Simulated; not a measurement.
# CaAlSiH: band edges against volume, part 3 of 4

Wanted: the band edges of CaAlSiH over a range of volumes. The cell was relaxed beforehand at this level; its volume lies 7.6 % under that of the starting entry.

DFT LDA, scalar-relativistic, plane waves, PAW.

So far, gap (eV): step 5 (effective masses, occupations Gaussian, smearing width 0.01 …) 0.185; step 8 (V/V0 1.03) 0.126.

### 9. Another volume, V/V0 0.97

The next volume of the series.

The cell differs from the one that the last finished run ended in (a 4.105 → 4.048 Å, b 4.105 → 4.048 Å, c 4.557 → 4.413 Å).

Input file input.yaml:

```yaml
crystal:
  lattice:
    - [4.0484084831, 0.0, 0.0]
    - [-2.0242042415, 3.5060245913, 0.0]
    - [0.0, 0.0, 4.4127044098]
  atoms:
    - { symbol: Ca, position: [0.0, 0.0, 1.007062811] }
    - { symbol: Al, position: [0.6666666667, 0.3333333333, 0.464156216] }
    - { symbol: Si, position: [0.3333333333, 0.6666666667, 0.565908571] }
    - { symbol: H, position: [0.6666666667, 0.3333333333, 0.069572402] }
kpoints:
  mp_grid: { grid: [12, 12, 8] }
hamiltonian:
  xc: lda
scf:
  occupations: { method: gaussian, width: 0.02 }
output:
  forces: true
  stress: true
  eigenvalues: true
relax:
  adjacent_minimum: "off"
  f_tol: 0.001
  max_steps: 60
  cell: { stress_tol: 0.02, fix: [volume] }
```

Command:

```bash
$ dft run input.yaml --threads 4 --pin off --max-ram 8192MiB --backend cpu --events-out ev --progress --plain --runs-dir out
```

Numbers of over 12 decimals in the logs are rounded to 6 here.

What it wrote:

```text
[...]
Crystal: 4 atoms, lattice volume = 62.633 Å³
Basis set: ecut = 420 eV, 1215 PW (Γ)
Bands: 13, of which v1, the nominal top of the filled ones, is band 9 counted from 1 (8 counted from 0)
Symmetry: 6 space group operations
[...]
k-points: 131 of 1152 (time reversal used)
[...]
cell:  # Å, volume = 62.6331 Å³
    - [4.077541, -2.9075095009059964e-11, -1.0704224522253395e-18]
    - [-2.038770, 3.531254, 5.352112261060523e-19]
    - [-1.1667443873253924e-18, 0, 4.349876]
  atoms:
[...]
- { symbol: Al, position: [0.666667, 0.333333, 0.469174] }
    - { symbol: Si, position: [0.333333, 0.666667, 0.563806] }
    - { symbol: H, position: [0.666667, 0.333333, 0.063402] }
[key lines of the parts left out:]
SCF converged after 6 iterations
Free energy (F): -2911.567398 eV
Fermi energy:    8.011807 eV
P = ⅓ Tr σ = 1.5419 GPa (15.419 kbar)
```

The job ended after 23 s (4 threads of Arm Neoverse V2, shared host; peak memory 0.47 GiB).

The steps of the relaxation:

| step | energy less that of the first step (eV) | largest force component (eV/Å) | pressure (GPa) | volume (Å³) |
| --- | --- | --- | --- | --- |
| 1 | 0.0000 | 0.0889 | 2.38 | 62.63 |
| 2 | -0.0039 | 0.0842 | 1.79 | 62.63 |
| 3 | -0.0041 | 0.0733 | 1.52 | 62.63 |
| 4 | -0.0048 | 0.0166 | 1.57 | 62.63 |
| 5 | -0.0048 | 0.0260 | 1.53 | 62.63 |
| 6 | -0.0048 | 0.0030 | 1.55 | 62.63 |
| 7 | -0.0048 | 0.0001 | 1.54 | 62.63 |
| 8* | -0.0048 | 0.0002 | 1.54 | 62.63 |

Relaxation steps marked * repeat the geometry before them on a plane-wave basis chosen anew for their cell, so energy and pressure can jump there. Relaxation step 5 was tried and not accepted.

The run keeps the 6 symmetry operations that it works with, so distortions that break them were not tested.

| conventional cell, symmetrised | before | after | change |
| --- | --- | --- | --- |
| a (Å) | 4.048 | 4.078 | +0.7 % |
| b (Å) | 4.048 | 4.078 | +0.7 % |
| c (Å) | 4.413 | 4.350 | -1.4 % |
| volume (Å³/atom) | 15.66 | 15.66 | +0.0 % |

The atoms that moved most (Å, as changes of fractional coordinates times the final cell):

| atom | dx | dy | dz | length |
| --- | --- | --- | --- | --- |
| H4 | 0.000 | 0.000 | -0.027 | 0.027 |
| Al2 | 0.000 | 0.000 | 0.022 | 0.022 |
| Ca1 | 0.000 | 0.000 | 0.014 | 0.014 |
| Si3 | 0.000 | 0.000 | -0.009 | 0.009 |

Final coordinates:

```xyz
4
Lattice="4.0775 0.0000 0.0000 -2.0388 3.5313 0.0000 0.0000 0.0000 4.3499" Properties=species:S:1:pos:R:3 pbc="T T T"
Ca    0.0000    0.0000    4.3948
Al    2.0388    1.1771    2.0408
Si    0.0000    2.3542    2.4525
H     2.0388    1.1771    0.2758
```

The relaxation ends with a largest force component of 1.6e-4 eV/Å.

### 10. Bands over the whole zone, occupations Fermi-Dirac, smearing width 0.025 eV

Input file input.yaml:

```yaml
crystal:
  lattice:
    - [4.0775406484, 0.0, 0.0]
    - [-2.0387703242, 3.5312537865, 0.0]
    - [0.0, 0.0, 4.3498761396]
  atoms:
    - { symbol: Ca, position: [0.0, 0.0, 1.0103183854] }
    - { symbol: Al, position: [0.6666666667, 0.3333333333, 0.4691735145] }
    - { symbol: Si, position: [0.3333333333, 0.6666666667, 0.5638064222] }
    - { symbol: H, position: [0.6666666667, 0.3333333333, 0.0634016779] }
kpoints:
  mp_grid: { grid: [12, 12, 8] }
  band_path:
    path:
      - [[0.0, 0.0, 0.0], [0.5, 0.0, 0.0], [0.33333333, 0.33333333, 0.0], [0.0, 0.0, 0.0], [0.0, 0.0, 0.5], [0.5, 0.0, 0.5], [0.33333333, 0.33333333, 0.5], [0.0, 0.0, 0.5]]
      - [[0.5, 0.0, 0.5], [0.5, 0.0, 0.0]]
      - [[0.33333333, 0.33333333, 0.5], [0.33333333, 0.33333333, 0.0]]
    npoints: 8
hamiltonian:
  xc: lda
scf:
  occupations: { method: fermi_dirac, width: 0.025 }
  n_extra_bands: 10
output:
  eigenvalues: true
  boltztrap: { nscf_kmesh: [12, 12, 10] }
checkpoint:
  read: start.run
  write: ck
  compress: false
  write_wavefunctions: false
  write_every: 100000
```

What it wrote:

```text
[...]
Crystal: 4 atoms, lattice volume = 62.633 Å³
Basis set: ecut = 420 eV, 1203 PW (Γ)
Bands: 19, of which v1, the nominal top of the filled ones, is band 9 counted from 1 (8 counted from 0)
Symmetry: 6 space group operations
[...]
k-points: 131 of 1152 (time reversal used)
[...]
--- Band table (eV; the first three rows and the last of 131) ---
  k-point 0: bands = [... 5 lower, 3.4063, 5.9980, 6.4324, 6.4324, 9.0081, 10.1332, 10.1332, 11.2546, ... 6 higher]
  k-point 1: bands = [... 5 lower, 2.9396, 6.3835, 6.5045, 6.5045, 9.1933, 9.7238, 9.7238, 11.4413, ... 6 higher]
  k-point 2: bands = [... 5 lower, 2.0493, 6.7009, 6.7009, 7.0764, 9.2039, 9.2039, 9.6821, 10.7321, ... 6 higher]
  k-point 130: bands = [... 5 lower, 1.4176, 2.7537, 4.0019, 5.6423, 9.2344, 11.5174, 11.9728, 12.1157, ... 6 higher]
[key lines of the parts left out:]
SCF converged after 3 iterations
Free energy (F): -2911.567481 eV
Fermi energy:    7.974206 eV
```

It took 6.7 s on 4 threads; peak memory 0.46 GiB; 26 s of CPU time.

Electronic bands along the path, in eV, zero at the Fermi level of the run; # counts the bands kept:

| point | #1 | #2 | #3 | #4 | #5 | #6 | #7 | #8 |
| --- | --- | --- | --- | --- | --- | --- | --- | --- |
| Γ | -4.57 | -1.98 | -1.54 | -1.54 | 1.03 | 2.16 | 2.16 | 3.28 |
| halfway | -5.43 | -2.94 | -2.04 | -1.70 | 0.59 | 2.54 | 2.60 | 3.03 |
| M | -7.40 | -3.35 | -2.41 | -1.24 | 0.19 | 1.89 | 2.35 | 2.55 |
| halfway | -7.34 | -4.10 | -2.53 | -1.06 | 0.52 | 1.63 | 2.95 | 3.45 |
| K | -7.47 | -4.78 | -2.50 | -0.96 | 0.28 | 2.29 | 2.67 | 4.52 |
| halfway | -5.66 | -3.15 | -2.49 | -1.56 | 1.51 | 1.86 | 1.88 | 3.34 |
| Γ | -4.57 | -1.98 | -1.54 | -1.54 | 1.03 | 2.16 | 2.16 | 3.28 |
| halfway | -5.92 | -1.27 | -1.27 | -0.90 | 1.23 | 1.23 | 1.71 | 2.76 |
| A | -7.08 | -0.91 | -0.91 | 0.02 | 0.83 | 0.83 | 1.74 | 1.74 |
| halfway | -6.52 | -3.78 | -2.06 | -1.63 | 0.90 | 2.23 | 2.97 | 3.07 |
| L | -6.30 | -5.37 | -2.65 | -2.60 | 0.73 | 2.85 | 3.75 | 4.26 |
| halfway | -6.37 | -5.30 | -3.43 | -2.46 | 1.88 | 2.10 | 3.85 | 4.25 |
| H | -6.56 | -5.22 | -3.97 | -2.33 | 1.26 | 3.54 | 4.00 | 4.14 |
| halfway | -6.37 | -4.10 | -2.71 | -1.80 | 1.76 | 2.44 | 2.63 | 3.11 |
| A | -7.08 | -0.91 | -0.91 | 0.02 | 0.83 | 0.83 | 1.74 | 1.74 |
| jump to L | -6.30 | -5.37 | -2.65 | -2.60 | 0.73 | 2.85 | 3.75 | 4.26 |
| halfway | -7.01 | -4.29 | -2.53 | -1.85 | 0.07 | 2.70 | 2.82 | 4.07 |
| M | -7.40 | -3.35 | -2.41 | -1.24 | 0.19 | 1.89 | 2.35 | 2.55 |
| jump to H | -6.56 | -5.22 | -3.97 | -2.33 | 1.26 | 3.54 | 4.00 | 4.14 |
| halfway | -7.14 | -4.42 | -3.98 | -1.76 | 2.30 | 2.42 | 3.23 | 3.37 |
| K | -7.47 | -4.78 | -2.50 | -0.96 | 0.28 | 2.29 | 2.67 | 4.52 |

Of the bands kept, 1 crosses the Fermi level on this path.

### 11. Effective masses, occupations Fermi-Dirac, smearing width 0.025 eV

input.yaml, the sections that differ from step 10:

```yaml
kpoints:
  mp_grid: { grid: [12, 12, 8] }
output:
  eigenvalues: true
  eigenstates:
    kpoints:
      - [0.0, -0.541912918, 0.216182805]
      - [0.005191686, -0.544508761, 0.216182805]
      - [0.0, -0.537416786, 0.216182805]
      - [0.0, -0.541912918, 0.221721239]
      - [0.003671076, -0.540569211, 0.216182805]
      - [0.003671076, -0.546927701, 0.216182805]
      - [0.003671076, -0.543748456, 0.220099069]
      - [0.003671076, -0.543748456, 0.21226654]
      [... 204 more points cut here ...]
# crystal, hamiltonian, scf, checkpoint: as in step 10
```

What it wrote:

```text
[...]
Crystal: 4 atoms, lattice volume = 62.633 Å³
Basis set: ecut = 420 eV, 1203 PW (Γ)
Bands: 19, of which v1, the nominal top of the filled ones, is band 9 counted from 1 (8 counted from 0)
Symmetry: 6 space group operations
[...]
k-points: 131 of 1152 (time reversal used)
[...]
--- Band table (eV; the first three rows and the last of 131) ---
  k-point 0: bands = [... 5 lower, 3.4063, 5.9980, 6.4324, 6.4324, 9.0081, 10.1332, 10.1332, 11.2546, ... 6 higher]
  k-point 1: bands = [... 5 lower, 2.9396, 6.3835, 6.5045, 6.5045, 9.1933, 9.7238, 9.7238, 11.4413, ... 6 higher]
  k-point 2: bands = [... 5 lower, 2.0493, 6.7009, 6.7009, 7.0764, 9.2039, 9.2039, 9.6821, 10.7321, ... 6 higher]
  k-point 130: bands = [... 5 lower, 1.4176, 2.7537, 4.0019, 5.6423, 9.2344, 11.5174, 11.9728, 12.1157, ... 6 higher]
[key lines of the parts left out:]
SCF converged after 3 iterations
Free energy (F): -2911.567481 eV
Fermi energy:    7.974206 eV
```

Elapsed: 7.4 s, on 4 threads; peak memory 0.46 GiB.

At V/V0 = 0.97 the gap is -0.01 eV, from A to k = (0, 0.46, 0.22), against 0.13 eV (A to k = (0, 0.45, 0.19)) at 1.03.

### 12. Another volume, V/V0 0.94

The next volume of the series.

The cell differs from the one that the last finished run ended in (a 4.078 → 4.006 Å, b 4.078 → 4.006 Å, c 4.350 → 4.367 Å).

Input file input.yaml:

```yaml
crystal:
  lattice:
    - [4.0062344945, 0.0, 0.0]
    - [-2.0031172472, 3.4695008458, 0.0]
    - [0.0, 0.0, 4.3667353959]
  atoms:
    - { symbol: Ca, position: [0.0, 0.0, 1.007062811] }
    - { symbol: Al, position: [0.6666666667, 0.3333333333, 0.464156216] }
    - { symbol: Si, position: [0.3333333333, 0.6666666667, 0.565908571] }
    - { symbol: H, position: [0.6666666667, 0.3333333333, 0.069572402] }
kpoints:
  mp_grid: { grid: [12, 12, 8] }
hamiltonian:
  xc: lda
scf:
  occupations: { method: gaussian, width: 0.02 }
output:
  forces: true
  stress: true
  eigenvalues: true
relax:
  adjacent_minimum: "off"
  f_tol: 0.001
  max_steps: 60
  cell: { stress_tol: 0.02, fix: [volume] }
```

What it wrote:

```text
[...]
Crystal: 4 atoms, lattice volume = 60.696 Å³
Basis set: ecut = 420 eV, 1179 PW (Γ)
Bands: 13, of which v1, the nominal top of the filled ones, is band 9 counted from 1 (8 counted from 0)
Symmetry: 6 space group operations
[...]
k-points: 131 of 1152 (time reversal used)
[...]
cell:  # Å, volume = 60.6960 Å³
    - [4.072068, -2.934202938051974e-11, 6.2180367746608655e-18]
    - [-2.036034, 3.526515, -1.1025443495690486e-18]
    - [6.777566643712689e-18, 2.5253607337036817e-18, 4.226681]
  atoms:
[...]
- { symbol: Al, position: [0.666667, 0.333333, 0.477611] }
    - { symbol: Si, position: [0.333333, 0.666667, 0.559228] }
    - { symbol: H, position: [0.666667, 0.333333, 0.055850] }
[key lines of the parts left out:]
SCF converged after 5 iterations
Free energy (F): -2911.539322 eV
Fermi energy:    8.343298 eV
P = ⅓ Tr σ = 3.1167 GPa (31.167 kbar)
```

Elapsed: 28 s, on 4 threads; peak memory 0.46 GiB.

Step by step:

| step | energy less that of the first step (eV) | largest force component (eV/Å) | pressure (GPa) | volume (Å³) |
| --- | --- | --- | --- | --- |
| 1 | 0.0000 | 0.1863 | 5.14 | 60.70 |
| 2 | -0.0163 | 0.1846 | 3.88 | 60.70 |
| 3 | -0.0185 | 0.1333 | 3.30 | 60.70 |
| 4 | -0.0211 | 0.0460 | 3.28 | 60.70 |
| 5 | -0.0212 | 0.0585 | 3.09 | 60.70 |
| 6 | -0.0216 | 0.0018 | 3.12 | 60.70 |
| 7 | -0.0216 | 0.0002 | 3.13 | 60.70 |
| 8* | -0.0218 | 0.0002 | 3.13 | 60.70 |
| 9 | -0.0218 | 0.0002 | 3.12 | 60.70 |
| 10* | -0.0218 | 0.0002 | 3.12 | 60.70 |

Relaxation steps marked * repeat the geometry before them on a plane-wave basis chosen anew for their cell, so energy and pressure can jump there.

The run keeps the 6 symmetry operations that it works with, so distortions that break them were not tested.

| conventional cell, symmetrised | before | after | change |
| --- | --- | --- | --- |
| a (Å) | 4.006 | 4.072 | +1.6 % |
| b (Å) | 4.006 | 4.072 | +1.6 % |
| c (Å) | 4.367 | 4.227 | -3.2 % |
| volume (Å³/atom) | 15.17 | 15.17 | +0.0 % |

The atoms that moved most (Å, as changes of fractional coordinates times the final cell):

| atom | dx | dy | dz | length |
| --- | --- | --- | --- | --- |
| H4 | 0.000 | 0.000 | -0.058 | 0.058 |
| Al2 | 0.000 | 0.000 | 0.057 | 0.057 |
| Ca1 | 0.000 | 0.000 | 0.029 | 0.029 |
| Si3 | 0.000 | 0.000 | -0.028 | 0.028 |

The relaxation ends with a largest force component of 1.7e-4 eV/Å.

### 13. Band mesh and path, occupations Fermi-Dirac, smearing width 0.025 eV

Input file input.yaml:

```yaml
crystal:
  lattice:
    - [4.0720683763, 0.0, 0.0]
    - [-2.0360341881, 3.5265146598, 0.0]
    - [0.0, 0.0, 4.226681128]
  atoms:
    - { symbol: Ca, position: [0.0, 0.0, 1.0140106182] }
    - { symbol: Al, position: [0.6666666667, 0.3333333333, 0.4776108263] }
    - { symbol: Si, position: [0.3333333333, 0.6666666667, 0.5592281904] }
    - { symbol: H, position: [0.6666666667, 0.3333333333, 0.0558503651] }
kpoints:
  mp_grid: { grid: [12, 12, 8] }
  band_path:
    path:
      - [[0.0, 0.0, 0.0], [0.5, 0.0, 0.0], [0.33333333, 0.33333333, 0.0], [0.0, 0.0, 0.0], [0.0, 0.0, 0.5], [0.5, 0.0, 0.5], [0.33333333, 0.33333333, 0.5], [0.0, 0.0, 0.5]]
      - [[0.5, 0.0, 0.5], [0.5, 0.0, 0.0]]
      - [[0.33333333, 0.33333333, 0.5], [0.33333333, 0.33333333, 0.0]]
    npoints: 8
hamiltonian:
  xc: lda
scf:
  occupations: { method: fermi_dirac, width: 0.025 }
  n_extra_bands: 10
output:
  eigenvalues: true
  boltztrap: { nscf_kmesh: [12, 12, 10] }
checkpoint:
  read: start.run
  write: ck
  compress: false
  write_wavefunctions: false
  write_every: 100000
```

What it wrote:

```text
[...]
Crystal: 4 atoms, lattice volume = 60.696 Å³
Basis set: ecut = 420 eV, 1191 PW (Γ)
Bands: 19, of which v1, the nominal top of the filled ones, is band 9 counted from 1 (8 counted from 0)
Symmetry: 6 space group operations
[...]
k-points: 131 of 1152 (time reversal used)
[...]
--- Band table (eV; the first three rows and the last of 131) ---
  k-point 0: bands = [... 5 lower, 3.8499, 6.4715, 6.5956, 6.5956, 9.2056, 10.3762, 10.3762, 11.6666, ... 6 higher]
  k-point 1: bands = [... 5 lower, 3.3563, 6.6747, 6.6747, 6.8396, 9.4339, 9.9606, 9.9606, 11.9039, ... 6 higher]
  k-point 2: bands = [... 5 lower, 2.4065, 6.8907, 6.8907, 7.4945, 9.4182, 9.4182, 10.0252, 11.1166, ... 6 higher]
  k-point 130: bands = [... 5 lower, 1.7458, 2.9084, 4.2863, 5.9079, 9.6447, 11.9262, 12.4750, 12.5091, ... 6 higher]
[key lines of the parts left out:]
SCF converged after 3 iterations
Free energy (F): -2911.539422 eV
Fermi energy:    8.304704 eV
```

Wall time 6.8 s (4 threads); peak memory 0.46 GiB; 26 s of CPU time.

Electronic bands along the path, in eV, zero at the Fermi level of the run; # counts the bands kept:

| point | #1 | #2 | #3 | #4 | #5 | #6 | #7 | #8 |
| --- | --- | --- | --- | --- | --- | --- | --- | --- |
| Γ | -4.46 | -1.83 | -1.71 | -1.71 | 0.90 | 2.07 | 2.07 | 3.36 |
| halfway | -5.50 | -2.88 | -2.17 | -1.62 | 0.56 | 2.67 | 2.67 | 3.13 |
| M | -7.55 | -3.25 | -2.53 | -1.24 | 0.32 | 1.94 | 2.43 | 2.81 |
| halfway | -7.49 | -4.20 | -2.37 | -1.02 | 0.55 | 1.60 | 3.16 | 3.60 |
| K | -7.62 | -4.91 | -2.28 | -0.86 | 0.22 | 2.40 | 2.57 | 4.66 |
| halfway | -5.75 | -3.23 | -2.42 | -1.50 | 1.39 | 1.90 | 1.95 | 3.49 |
| Γ | -4.46 | -1.83 | -1.71 | -1.71 | 0.90 | 2.07 | 2.07 | 3.36 |
| halfway | -5.90 | -1.41 | -1.41 | -0.81 | 1.11 | 1.11 | 1.72 | 2.81 |
| A | -7.16 | -1.01 | -1.01 | 0.11 | 0.70 | 0.70 | 1.68 | 1.68 |
| halfway | -6.58 | -3.88 | -2.19 | -1.67 | 0.83 | 2.22 | 2.98 | 3.23 |
| L | -6.29 | -5.52 | -2.79 | -2.66 | 0.70 | 3.09 | 3.78 | 4.33 |
| halfway | -6.36 | -5.46 | -3.51 | -2.53 | 1.95 | 2.09 | 4.02 | 4.32 |
| H | -6.56 | -5.40 | -4.02 | -2.40 | 1.34 | 3.62 | 4.17 | 4.20 |
| halfway | -6.43 | -4.21 | -2.80 | -1.86 | 1.72 | 2.39 | 2.57 | 3.37 |
| A | -7.16 | -1.01 | -1.01 | 0.11 | 0.70 | 0.70 | 1.68 | 1.68 |
| jump to L | -6.29 | -5.52 | -2.79 | -2.66 | 0.70 | 3.09 | 3.78 | 4.33 |
| halfway | -7.12 | -4.29 | -2.66 | -1.86 | 0.05 | 2.88 | 2.94 | 4.13 |
| M | -7.55 | -3.25 | -2.53 | -1.24 | 0.32 | 1.94 | 2.43 | 2.81 |
| jump to H | -6.56 | -5.40 | -4.02 | -2.40 | 1.34 | 3.62 | 4.17 | 4.20 |
| halfway | -7.26 | -4.51 | -3.98 | -1.77 | 2.45 | 2.52 | 3.26 | 3.57 |
| K | -7.62 | -4.91 | -2.28 | -0.86 | 0.22 | 2.40 | 2.57 | 4.66 |

Of the bands kept, 1 crosses the Fermi level on this path.

### 14. Another volume, V/V0 0.9

The next volume of the series.

The cell differs from the one that the last finished run ended in (a 4.072 → 3.949 Å, b 4.072 → 3.949 Å, c 4.227 → 4.304 Å).

Input file input.yaml:

```yaml
crystal:
  lattice:
    - [3.948582817, 0.0, 0.0]
    - [-1.9742914085, 3.4195730285, 0.0]
    - [0.0, 0.0, 4.3038959338]
  atoms:
    - { symbol: Ca, position: [0.0, 0.0, 1.007062811] }
    - { symbol: Al, position: [0.6666666667, 0.3333333333, 0.464156216] }
    - { symbol: Si, position: [0.3333333333, 0.6666666667, 0.565908571] }
    - { symbol: H, position: [0.6666666667, 0.3333333333, 0.069572402] }
kpoints:
  mp_grid: { grid: [12, 12, 8] }
hamiltonian:
  xc: lda
scf:
  occupations: { method: gaussian, width: 0.02 }
output:
  forces: true
  stress: true
  eigenvalues: true
relax:
  adjacent_minimum: "off"
  f_tol: 0.001
  max_steps: 60
  cell: { stress_tol: 0.02, fix: [volume] }
```

What it wrote:

```text
[...]
Crystal: 4 atoms, lattice volume = 58.113 Å³
Basis set: ecut = 420 eV, 1143 PW (Γ)
Bands: 13, of which v1, the nominal top of the filled ones, is band 9 counted from 1 (8 counted from 0)
Symmetry: 6 space group operations
[...]
k-points: 131 of 1152 (time reversal used)
[...]
cell:  # Å, volume = 58.1132 Å³
    - [4.088550, 0, -5.004540451909633e-18]
    - [-2.044275, 3.540789, 2.50227022595482e-18]
    - [-5.454873887583191e-18, 0, 4.014260]
  atoms:
    - { symbol: Ca, position: [-3.174621422306504e-17, -1.850371707600888e-17, 1.022812] }
    - { symbol: Al, position: [0.666667, 0.333333, 0.510392] }
    - { symbol: Si, position: [0.333333, 0.666667, 0.537548] }
    - { symbol: H, position: [0.666667, 0.333333, 0.035948] }
[key lines of the parts left out:]
SCF converged after 6 iterations
Free energy (F): -2911.474104 eV
Fermi energy:    8.803875 eV
P = ⅓ Tr σ = 4.7956 GPa (47.956 kbar)
```

It took 35 s on 4 threads; peak memory 0.46 GiB.

The relaxation ends with a largest force component of 5.9e-4 eV/Å.

[end of part 3 of 4]

[Launcher and loader lines and one remark on files are left out of these logs.]

[Logs are printed without paths, hosts, clocks, repeated set-up lines and the standing remarks that a program may print on its own settings, such as how far it seeks lower states.]

[Hosts, paths, dates, database ids (printed as entryN), source tags and the programs' standing remarks are cut or masked in the printed files.]
